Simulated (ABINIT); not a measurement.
Two runs on WSe2 (P6_3/mmc).

The database entry behind the starting cell differs from later determinations by our own check (a about 0.2 % long), so it need not match the best structure at ambient conditions.

```cif
data_structure
_symmetry_space_group_name_H-M 'P 1'
_symmetry_Int_Tables_number 1
_cell_length_a 3.2900
_cell_length_b 3.2900
_cell_length_c 12.9700
_cell_angle_alpha 90.000
_cell_angle_beta 90.000
_cell_angle_gamma 120.000
_cell_volume 121.58
loop_
_atom_site_label
_atom_site_type_symbol
_atom_site_fract_x
_atom_site_fract_y
_atom_site_fract_z
_atom_site_occupancy
W1 W 0.33333 0.66667 0.25000 1
W2 W 0.66667 0.33333 0.75000 1
Se3 Se 0.33333 0.66667 0.62100 1
Se4 Se 0.66667 0.33333 0.12100 1
Se5 Se 0.33333 0.66667 0.87900 1
Se6 Se 0.66667 0.33333 0.37900 1
```

The cell and positions come from the Crystallography Open Database and are kept as given unless a step says otherwise. Spin-orbit coupling is left out unless a run names it.

The first (ABINIT, G0W0 on PBE, norm-conserving files, 3×3×1 mesh, 174 bands, screening to 106.1 eV, Godby-Needs plasmon pole) moved the gap on the mesh from 1.33 eV to 1.90 eV.

What gap does the second give (ABINIT, evGW0 on PBE, norm-conserving files, 3×3×1 mesh, 174 bands, screening to 106.1 eV, Godby-Needs plasmon pole, carried to self-consistency)?

1.97 eV, that is +0.07 eV from the first. Updating the levels in G widens the gap a little.

A denser mesh or path gives a starting gap of 0.98 eV: the GW mesh misses a band edge, so its gaps are not the fundamental one.

The 3×3×1 mesh is coarse for this cell, which bears on the long-range parts of exchange and screening.

Measured cost of this study's runs, whether or not they are used above (ABINIT, PBE, WSe2, 6 atoms, cutoff 58 Ha), on shared hosts:

| run | k-mesh | bands | screening cutoff | frequencies | hardware | runs | wall time |
| --- | --- | --- | --- | --- | --- | --- | --- |
| SCF | 6×6×2 | – | – | – | 4 MPI ranks of Arm Neoverse V2 | 1 | 4.2 min |
| states at fixed density | 3×3×1 | 190 | – | – | 3 MPI ranks of Arm Neoverse V2 | 1 | 2.5 min |
| screening | 3×3×1 | 174 | 3.9 Ha | plasmon pole | 4 MPI ranks of Arm Neoverse V2 | 1 | 1.8 min |
| G0W0 self-energy | 3×3×1 | 174 | 3.9 Ha | plasmon pole | 4 MPI ranks of Arm Neoverse V2 | 1 | 13 s |
| evGW0 self-energy, one cycle | 3×3×1 | 174 | 3.9 Ha | plasmon pole | 4 MPI ranks of Arm Neoverse V2 | 4 | 66 s each |

Each time is that of one step. Some steps read the files of earlier runs, which need not all be listed here.

[Paths, hosts, dates, memory and timing lines, banners, echoed tables and standing remarks are left out of the program output.]

[Logs are printed without paths, hosts, clocks, repeated set-up lines and the standing remarks that a program may print on its own settings, such as how far it seeks lower states.]

[Runs of the session that timed out or met a known fault of the program may be left out.]

[Hosts, paths, dates, database ids (printed as entryN), source tags and the programs' standing remarks are cut or masked in the printed files.]

[G0W0 gaps are taken among the corrected bands and points alone; a level outside them can change the order at an edge.]

[Where the unnamed code stands beside ABINIT at settings called matched, ABINIT's density can come from a denser mesh and the files from another edition; pairs whose starting gaps differed by over 0.03 eV were left out, so agreement reads better than it is.]
